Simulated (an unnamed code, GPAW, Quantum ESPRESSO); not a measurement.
# Monolayer T-VSe2: surface electronic structure, part 5 of 8

How far below the vacuum do the levels of monolayer T-VSe2 lie, and where along the normal do they sit? The plain 1×1 cell leaves out the charge-density wave that the real sheet forms.

unnamed code, Quantum ESPRESSO 7.5 and GPAW 26.7.0; DFT, LDA, plane-wave PAW, default files, scalar-relativistic (the session's first sound run).

So far, work function, upper face (eV): step 3 (relaxing the atoms, LDA) 5.30; step 4 (layer-resolved bands, DOS and potential, LDA) 5.36; step 5 (with PBEsol) 5.09; step 7 (Quantum ESPRESSO: planar potential) 5.37.

## 8. Projected DOS and spectra

Level of this step: DFT, LDA, plane waves, ultrasoft GBRV pseudopotentials, scalar-relativistic (Quantum ESPRESSO).

projwfc.x splits the states by atom and shell, which the spectra need, since each shell has its own cross section.

Input file projwfc.in:

```
&projwfc
  prefix = 'pes'
  outdir = './tmp'
  filpdos = 'pes'
  ngauss = 0
  degauss = 0.00882
  DeltaE = 0.05
  Emin = -30.65
  Emax = 11.35
/
```

Launch:

```console
$ OMP_NUM_THREADS=1 mpirun -n 4 projwfc.x -in projwfc.in > projwfc.out
```

The log of the run:

```text
[banner, memory and clock lines left out]
Program PROJWFC v.7.5 starts

          URL

     ./tmp/pes.save/

     IMPORTANT: XC functional enforced from input :
     Exchange-correlation= PZ
                           (   1   1   0   0   0   0   0)
     Any further DFT definition will be discarded
     Please, verify this is what you really want

     negative rho (up, down):  9.851E-04 9.907E-04

     Gaussian broadening (read from input): ngauss,degauss=   0    0.008820

     Calling projwave ....
     one sub-group per band group will be used

     linear algebra parallelized on   4 procs

  Problem Sizes
  natomwfc =           18
  nx       =            9
  nbnd     =           21
  nkstot   =           38
  npwx     =         1330
  nkb      =           54

     Atomic states used for projection
     (read from pseudopotential files):

     state #   1: atom   1 (Se ), wfc  1 (l=0 m= 1)
     state #   2: atom   1 (Se ), wfc  2 (l=1 m= 1)
     state #   3: atom   1 (Se ), wfc  2 (l=1 m= 2)
     state #   4: atom   1 (Se ), wfc  2 (l=1 m= 3)
     state #   5: atom   2 (V  ), wfc  1 (l=0 m= 1)
     state #   6: atom   2 (V  ), wfc  2 (l=1 m= 1)
     state #   7: atom   2 (V  ), wfc  2 (l=1 m= 2)
     state #   8: atom   2 (V  ), wfc  2 (l=1 m= 3)
     state #   9: atom   2 (V  ), wfc  3 (l=0 m= 1)
     state #  10: atom   2 (V  ), wfc  4 (l=2 m= 1)
     state #  11: atom   2 (V  ), wfc  4 (l=2 m= 2)
     state #  12: atom   2 (V  ), wfc  4 (l=2 m= 3)
     state #  13: atom   2 (V  ), wfc  4 (l=2 m= 4)
     state #  14: atom   2 (V  ), wfc  4 (l=2 m= 5)
     state #  15: atom   3 (Se ), wfc  1 (l=0 m= 1)
     state #  16: atom   3 (Se ), wfc  2 (l=1 m= 1)
     state #  17: atom   3 (Se ), wfc  2 (l=1 m= 2)
     state #  18: atom   3 (Se ), wfc  2 (l=1 m= 3)

 k =   0.0000000000  0.0000000000  0.0000000000
==== e(   1) =   -64.66518 eV ====
     psi = 0.976*[#   5]+0.008*[#   2]+0.008*[#  16]+0.005*[#   9]+0.001*[#   1]
          +0.001*[#  15]
    |psi|^2 = 1.000
==== e(   2) =   -38.85944 eV ====
     psi = 0.499*[#   7]+0.499*[#   8]
    |psi|^2 = 1.000
==== e(   3) =   -38.85944 eV ====
     psi = 0.499*[#   7]+0.499*[#   8]
    |psi|^2 = 1.000
==== e(   4) =   -38.78028 eV ====
     psi = 0.992*[#   6]+0.003*[#   1]+0.003*[#  15]+0.001*[#   2]+0.001*[#  16]

    |psi|^2 = 1.000
==== e(   5) =   -15.07729 eV ====
     psi = 0.390*[#   9]+0.296*[#   1]+0.296*[#  15]+0.009*[#   5]+0.005*[#   2]
          +0.005*[#  16]
    |psi|^2 = 1.000
==== e(   6) =   -14.00623 eV ====
     psi = 0.494*[#   1]+0.494*[#  15]+0.005*[#   6]+0.001*[#   2]+0.001*[#  16]

    |psi|^2 = 0.996
==== e(   7) =    -5.80930 eV ====
     psi = 0.341*[#   2]+0.341*[#  16]+0.180*[#  10]+0.040*[#   9]+0.038*[#   1]
          +0.038*[#  15]+0.013*[#   5]
    |psi|^2 = 0.991
==== e(   8) =    -3.11041 eV ====
     psi = 0.233*[#  13]+0.233*[#  14]+0.092*[#   3]+0.092*[#   4]+0.092*[#  17]
          +0.092*[#  18]+0.079*[#  11]+0.079*[#  12]
    |psi|^2 = 0.992
==== e(   9) =    -3.11041 eV ====
     psi = 0.233*[#  13]+0.233*[#  14]+0.092*[#   3]+0.092*[#   4]+0.092*[#  17]
          +0.092*[#  18]+0.079*[#  11]+0.079*[#  12]
    |psi|^2 = 0.992
==== e(  10) =    -2.44534 eV ====
     psi = 0.496*[#   2]+0.496*[#  16]+0.003*[#   6]+0.001*[#   1]+0.001*[#  15]

    |psi|^2 = 0.997
==== e(  11) =    -0.76780 eV ====
     psi = 0.339*[#  11]+0.339*[#  12]+0.151*[#  13]+0.151*[#  14]+0.002*[#   3]
          +0.002*[#   4]+0.002*[#  17]+0.002*[#  18]
    |psi|^2 = 0.987
==== e(  12) =    -0.76780 eV ====
     psi = 0.339*[#  11]+0.339*[#  12]+0.151*[#  13]+0.151*[#  14]+0.002*[#   3]
          +0.002*[#   4]+0.002*[#  17]+0.002*[#  18]
    |psi|^2 = 0.987
==== e(  13) =    -0.45486 eV ====
     psi = 0.784*[#  10]+0.090*[#   2]+0.090*[#  16]+0.005*[#   1]+0.005*[#  15]
          +0.001*[#   5]+0.001*[#   9]
    |psi|^2 = 0.976
==== e(  14) =     0.19105 eV ====
     psi = 0.247*[#   3]+0.247*[#   4]+0.247*[#  17]+0.247*[#  18]
    |psi|^2 = 0.992
==== e(  15) =     0.19105 eV ====
     psi = 0.247*[#   3]+0.247*[#   4]+0.247*[#  17]+0.247*[#  18]
    |psi|^2 = 0.992
==== e(  16) =     2.87928 eV ====
     psi = 0.156*[#   3]+0.156*[#   4]+0.156*[#  17]+0.156*[#  18]+0.111*[#  13]
          +0.111*[#  14]+0.074*[#  11]+0.074*[#  12]
    |psi|^2 = 0.995
[...]
psi = 0.156*[#   3]+0.156*[#   4]+0.156*[#  17]+0.156*[#  18]+0.111*[#  13]
          +0.111*[#  14]+0.074*[#  11]+0.074*[#  12]
[...]
psi = 0.135*[#   9]+0.039*[#   1]+0.039*[#  15]+0.014*[#  10]+0.014*[#   2]
          +0.014*[#  16]
[...]
psi = 0.094*[#   9]+0.027*[#   1]+0.027*[#  15]+0.009*[#   2]+0.009*[#  16]
          +0.004*[#  10]
[...]
psi = 0.001*[#   1]+0.001*[#  15]
[...]
k =   0.0000000000  0.0962250449  0.0000000000
[...]
psi = 0.977*[#   5]+0.008*[#   2]+0.008*[#  16]+0.004*[#   9]+0.001*[#   1]
          +0.001*[#  15]
[...]
psi = 0.499*[#   7]+0.499*[#   8]
[...]
psi = 0.499*[#   7]+0.499*[#   8]
[...]
+0.005*[#  16]+0.001*[#   3]+0.001*[#   4]+0.001*[#  17]+0.001*[#  18]

[...]
+0.002*[#   3]+0.002*[#   4]+0.002*[#  17]+0.002*[#  18]+0.001*[#   2]
          +0.001*[#  16]
[...]
+0.037*[#  15]+0.012*[#   5]
[...]
+0.080*[#   4]+0.080*[#  17]+0.080*[#  18]+0.062*[#  11]+0.062*[#  12]

[...]
+0.095*[#  18]+0.088*[#  11]+0.088*[#  12]
[...]
+0.024*[#   4]+0.024*[#  17]+0.024*[#  18]+0.003*[#   6]+0.001*[#  11]
          +0.001*[#  12]
[...]
+0.086*[#  18]+0.067*[#  13]+0.067*[#  14]+0.067*[#  10]+0.008*[#   1]
          +0.008*[#  15]+0.007*[#   2]+0.007*[#  16]+0.005*[#   9]
[...]
+0.050*[#   4]+0.050*[#  17]+0.050*[#  18]
[...]
+0.042*[#  13]+0.042*[#  14]+0.015*[#   3]+0.015*[#   4]+0.015*[#  17]
          +0.015*[#  18]+0.008*[#   1]+0.008*[#  15]+0.004*[#   9]+0.001*[#   5]

[...]
+0.051*[#  11]+0.051*[#  12]+0.036*[#  13]+0.036*[#  14]+0.033*[#   2]
          +0.033*[#  16]+0.008*[#   9]+0.005*[#   1]+0.005*[#  15]
[...]
+0.053*[#  12]+0.046*[#  13]+0.046*[#  14]
[...]
+0.117*[#  14]+0.088*[#  11]+0.088*[#  12]+0.009*[#   1]+0.009*[#  15]
          +0.002*[#   2]+0.002*[#  16]
[...]
+0.104*[#  14]+0.086*[#  11]+0.086*[#  12]
[...]
+0.003*[#  18]+0.002*[#  10]+0.002*[#  11]+0.002*[#  12]
[...]
k =   0.0000000000  0.4811252243  0.0000000000
[...]
+0.002*[#  15]
[...]
+0.005*[#   3]+0.005*[#   4]+0.005*[#  17]+0.005*[#  18]
[...]
+0.016*[#   2]+0.016*[#  16]
[...]
+0.016*[#   3]+0.016*[#   4]+0.016*[#  17]+0.016*[#  18]
[...]
+0.005*[#  16]+0.003*[#   5]
[...]
+0.002*[#  13]+0.002*[#  14]+0.001*[#  11]+0.001*[#  12]
[...]
k =   0.0000000000 -0.5773502691  0.0000000000
[...]
psi = 0.474*[#  13]+0.474*[#  14]+0.025*[#  11]+0.025*[#  12]
[...]
+0.003*[#   2]+0.003*[#  16]
[...]
psi = 0.008*[#   2]+0.008*[#  16]
[...]
psi = 0.001*[#   3]+0.001*[#   4]+0.001*[#  17]+0.001*[#  18]
[...]
k =   0.0833333333  0.1443375673  0.0000000000
[...]
psi = 0.498*[#   7]+0.498*[#   8]+0.001*[#   9]
[...]
psi = 0.499*[#   7]+0.499*[#   8]
[...]
+0.036*[#  15]+0.010*[#   5]
[...]
+0.002*[#   1]+0.002*[#  15]
[...]
+0.010*[#   2]+0.010*[#  16]
[...]
psi = 0.003*[#  13]+0.003*[#  14]
[...]
psi = 0.001*[#  13]+0.001*[#  14]
[...]
k =   0.0833333333  0.2405626121  0.0000000000
[...]
psi = 0.498*[#   7]+0.498*[#   8]
[...]
psi = 0.005*[#  13]+0.005*[#  14]+0.001*[#  11]+0.001*[#  12]
[...]
k =   0.0833333333  0.3367876570  0.0000000000
[...]
k =   0.0833333333  0.4330127018  0.0000000000
[...]
k =   0.0833333333  0.5292377467  0.0000000000
[...]
k =   0.1666666667  0.2886751346  0.0000000000
[...]
k =   0.1666666667  0.3849001794  0.0000000000
[...]
k =   0.1666666667  0.4811252243  0.0000000000
[...]
k =   0.1666666667  0.5773502691  0.0000000000
[...]
k =   0.2500000000  0.4330127018  0.0000000000
[...]
k =   0.2500000000  0.5292377467  0.0000000000
[...]
psi = 0.496*[#   7]+0.496*[#   8]+0.001*[#   2]+0.001*[#  16]
[...]
psi = 0.009*[#   2]+0.009*[#  11]+0.009*[#  12]+0.009*[#  16]
[...]
k =   0.3333333333  0.5773502691  0.0000000000
[...]
psi = 0.495*[#   7]+0.495*[#   8]+0.002*[#   2]+0.002*[#  16]
[...]
psi = 0.495*[#   7]+0.495*[#   8]+0.002*[#   2]+0.002*[#  16]
[...]
k =   0.0000000000  0.0000000000  0.0000000000
[...]
psi = 0.247*[#   3]+0.247*[#   4]+0.247*[#  17]+0.247*[#  18]
[...]
psi = 0.247*[#   3]+0.247*[#   4]+0.247*[#  17]+0.247*[#  18]
[...]
k =   0.0000000000  0.0962250449  0.0000000000
[...]
psi = 0.499*[#   7]+0.499*[#   8]
[...]
psi = 0.499*[#   7]+0.499*[#   8]
[...]
psi = 0.001*[#  13]+0.001*[#  14]
[...]
psi = 0.003*[#   3]+0.003*[#   4]+0.003*[#  17]+0.003*[#  18]
[...]
k =   0.0000000000  0.1924500897  0.0000000000
[...]
psi = 0.497*[#   7]+0.497*[#   8]+0.002*[#   9]
[...]
psi = 0.499*[#   7]+0.499*[#   8]
[...]
psi = 0.003*[#  13]+0.003*[#  14]
[...]
psi = 0.002*[#  13]+0.002*[#  14]
[...]
k =   0.0000000000  0.2886751346  0.0000000000
[...]
psi = 0.498*[#   7]+0.498*[#   8]
[...]
+0.001*[#  17]+0.001*[#  18]
[...]
+0.002*[#   7]+0.002*[#   8]
[...]
+0.033*[#   1]+0.033*[#  15]+0.006*[#  10]+0.002*[#   9]
[...]
+0.001*[#  11]+0.001*[#  12]
[...]
+0.001*[#  11]+0.001*[#  12]
[...]
k =   0.0000000000  0.3849001794  0.0000000000
[...]
+0.001*[#   1]+0.001*[#  15]
[...]
psi = 0.498*[#   7]+0.498*[#   8]
[...]
+0.002*[#   8]
[...]
+0.002*[#   6]
[...]
+0.001*[#   7]+0.001*[#   8]
[...]
+0.002*[#   8]
[...]
+0.013*[#  11]+0.013*[#  12]+0.004*[#   6]+0.003*[#   9]
[...]
+0.007*[#   3]+0.007*[#   4]+0.007*[#  17]+0.007*[#  18]
[...]
+0.062*[#  18]+0.035*[#  11]+0.035*[#  12]
[...]
+0.014*[#  12]+0.011*[#   9]+0.002*[#   1]+0.002*[#  15]
[...]
+0.018*[#  17]+0.018*[#  18]+0.013*[#  10]
[...]
+0.133*[#  18]+0.022*[#  13]+0.022*[#  14]
[...]
+0.002*[#  11]+0.002*[#  12]+0.002*[#   5]
[...]
+0.003*[#  18]+0.002*[#  10]+0.002*[#  11]+0.002*[#  12]
[...]
k =   0.0000000000  0.4811252243  0.0000000000
[...]
+0.003*[#  18]+0.002*[#   2]+0.002*[#  16]
[...]
+0.002*[#  15]
[...]
+0.001*[#  18]
[...]
+0.002*[#   8]
[...]
+0.001*[#   8]
[...]
+0.120*[#  18]+0.019*[#  13]+0.019*[#  14]
[...]
+0.037*[#  18]+0.034*[#  13]+0.034*[#  14]+0.010*[#   1]+0.010*[#  15]
          +0.009*[#  11]+0.009*[#  12]+0.008*[#   9]+0.002*[#   6]+0.001*[#   7]
          +0.001*[#   8]
[...]
+0.033*[#  14]+0.006*[#  11]+0.006*[#  12]+0.002*[#   7]+0.002*[#   8]

    |psi|^2 = 0.979
==== e(  13) =    -1.21965 eV ====
     psi = 0.292*[#  10]+0.169*[#  11]+0.169*[#  12]+0.088*[#  13]+0.088*[#  14]
          +0.060*[#   2]+0.060*[#  16]+0.011*[#   1]+0.011*[#  15]+0.007*[#   9]
          +0.005*[#   3]+0.005*[#   4]+0.005*[#  17]+0.005*[#  18]
    |psi|^2 = 0.974
==== e(  14) =     0.16780 eV ====
     psi = 0.432*[#  13]+0.432*[#  14]+0.027*[#  11]+0.027*[#  12]+0.019*[#   3]
          +0.019*[#   4]+0.019*[#  17]+0.019*[#  18]
    |psi|^2 = 0.997
==== e(  15) =     0.56094 eV ====
     psi = 0.535*[#  10]+0.144*[#  13]+0.144*[#  14]+0.021*[#   3]+0.021*[#   4]
          +0.021*[#  17]+0.021*[#  18]+0.019*[#   9]+0.019*[#  11]+0.019*[#  12]
          +0.016*[#   2]+0.016*[#  16]
    |psi|^2 = 0.997
==== e(  16) =     2.51278 eV ====
     psi = 0.185*[#  11]+0.185*[#  12]+0.142*[#   2]+0.142*[#  16]+0.077*[#  13]
          +0.077*[#  14]+0.022*[#   1]+0.022*[#  15]+0.018*[#   9]+0.017*[#  10]
          +0.016*[#   3]+0.016*[#   4]+0.016*[#  17]+0.016*[#  18]
    |psi|^2 = 0.952
==== e(  17) =     2.58000 eV ====
     psi = 0.224*[#  11]+0.224*[#  12]+0.130*[#   3]+0.130*[#   4]+0.130*[#  17]
          +0.130*[#  18]+0.012*[#  13]+0.012*[#  14]
    |psi|^2 = 0.992
==== e(  18) =     4.89487 eV ====
     psi = 0.130*[#   9]+0.008*[#   3]+0.008*[#   4]+0.008*[#  17]+0.008*[#  18]
          +0.006*[#   1]+0.006*[#  15]+0.006*[#  11]+0.006*[#  12]+0.005*[#   2]
          +0.005*[#  16]+0.003*[#   5]
    |psi|^2 = 0.200
==== e(  19) =     5.60283 eV ====
     psi = 0.291*[#   9]+0.022*[#   2]+0.022*[#  16]+0.012*[#   1]+0.012*[#  15]
          +0.010*[#   3]+0.010*[#   4]+0.010*[#  17]+0.010*[#  18]+0.006*[#   5]
          +0.002*[#  13]+0.002*[#  14]+0.001*[#  11]+0.001*[#  12]
    |psi|^2 = 0.413
==== e(  20) =     6.62314 eV ====
     psi = 0.008*[#   9]+0.007*[#   2]+0.007*[#  13]+0.007*[#  14]+0.007*[#  16]
```

Numbers from this step:

```yaml
share_of_occupied_states_in_no_projected_shell: 0.0101 of the occupied states in the window
dos_at_the_fermi_level: 2.641 states/eV/cell
```

The DOS has structure finer than the step of the table below, so its rows give means over 1 eV, whole bins alone (the curve runs from -16.2 to 6.12 eV). Peaks (eV: height): total -12.6: 5.2, -2.5: 5.14, 0.9: 8.01, 3.2: 5.34; Se 4p -4.6: 4.01, -2.5: 2.92, -2.2: 2.39, -1.7: 2.58; V 3d -2.5: 2.04, -0.1: 2.48, 1.1: 5.83, 3.2: 2.69; Se 4s -12.6: 4.68; V 4s -14.2: 0.225, -13.8: 0.229, -13.4: 0.208, 5.8: 0.260.

* holds the states left over by the projection beside any projected weight of its own. DOS against E, zero at the Fermi level; means over each step; values in states/eV/cell:

```tsv
E (eV)	total	Se 4p	V 3d	Se 4s	V 4s	V 4p*
-15	0.00896	1.1e-4	0	0.00537	0.00349	2.8e-6
-14	0.569	0.0175	0.00119	0.376	0.172	0.00132
-13	2.72	0.0679	0.127	2.39	0.124	0.00972
-12	0.702	0.00858	0.0433	0.644	0.00374	0.00226
-11	0	0	0	0	0	0
-10	0	0	0	0	0	0
-9	0	0	0	0	0	0
-8	0	0	0	0	0	0
-7	0	0	0	0	0	0
-6	0.271	0.191	0.0422	0.00359	0.0316	0.00232
-5	2.03	1.55	0.288	0.0573	0.104	0.0313
-4	1.98	1.42	0.396	0.0637	0.0647	0.0319
-3	3.28	2.08	1.07	0.0620	0.0257	0.0439
-2	2.87	1.99	0.755	0.0589	0.0165	0.0463
-1	1.58	1.08	0.459	0.0153	0.00399	0.0283
0	1.82	0.336	1.43	0.0127	0.00832	0.0347
1	4.17	1.01	3.08	0.00951	0.0364	0.0329
2	1.21	0.424	0.689	0.0355	0.00312	0.0569
3	2.74	1.18	1.38	0.0712	0.0169	0.0910
4	0.0523	0.0267	0.0193	7.2e-4	1.0e-3	0.00457
5	0.590	0.0112	0.00692	0.0125	0.0348	0.525
```

(Continued in part 6 of 8.)

[Logs are printed without paths, hosts, clocks, repeated set-up lines and the standing remarks that a program may print on its own settings, such as how far it seeks lower states.]

[Hosts, paths, dates, database ids (printed as entryN), source tags and the programs' standing remarks are cut or masked in the printed files.]

[Maps of the electrostatic potential energy from the unnamed code leave out the sawtooth potential of an applied field or a dipole correction, so their vacuum need not be flat; work functions include it.]
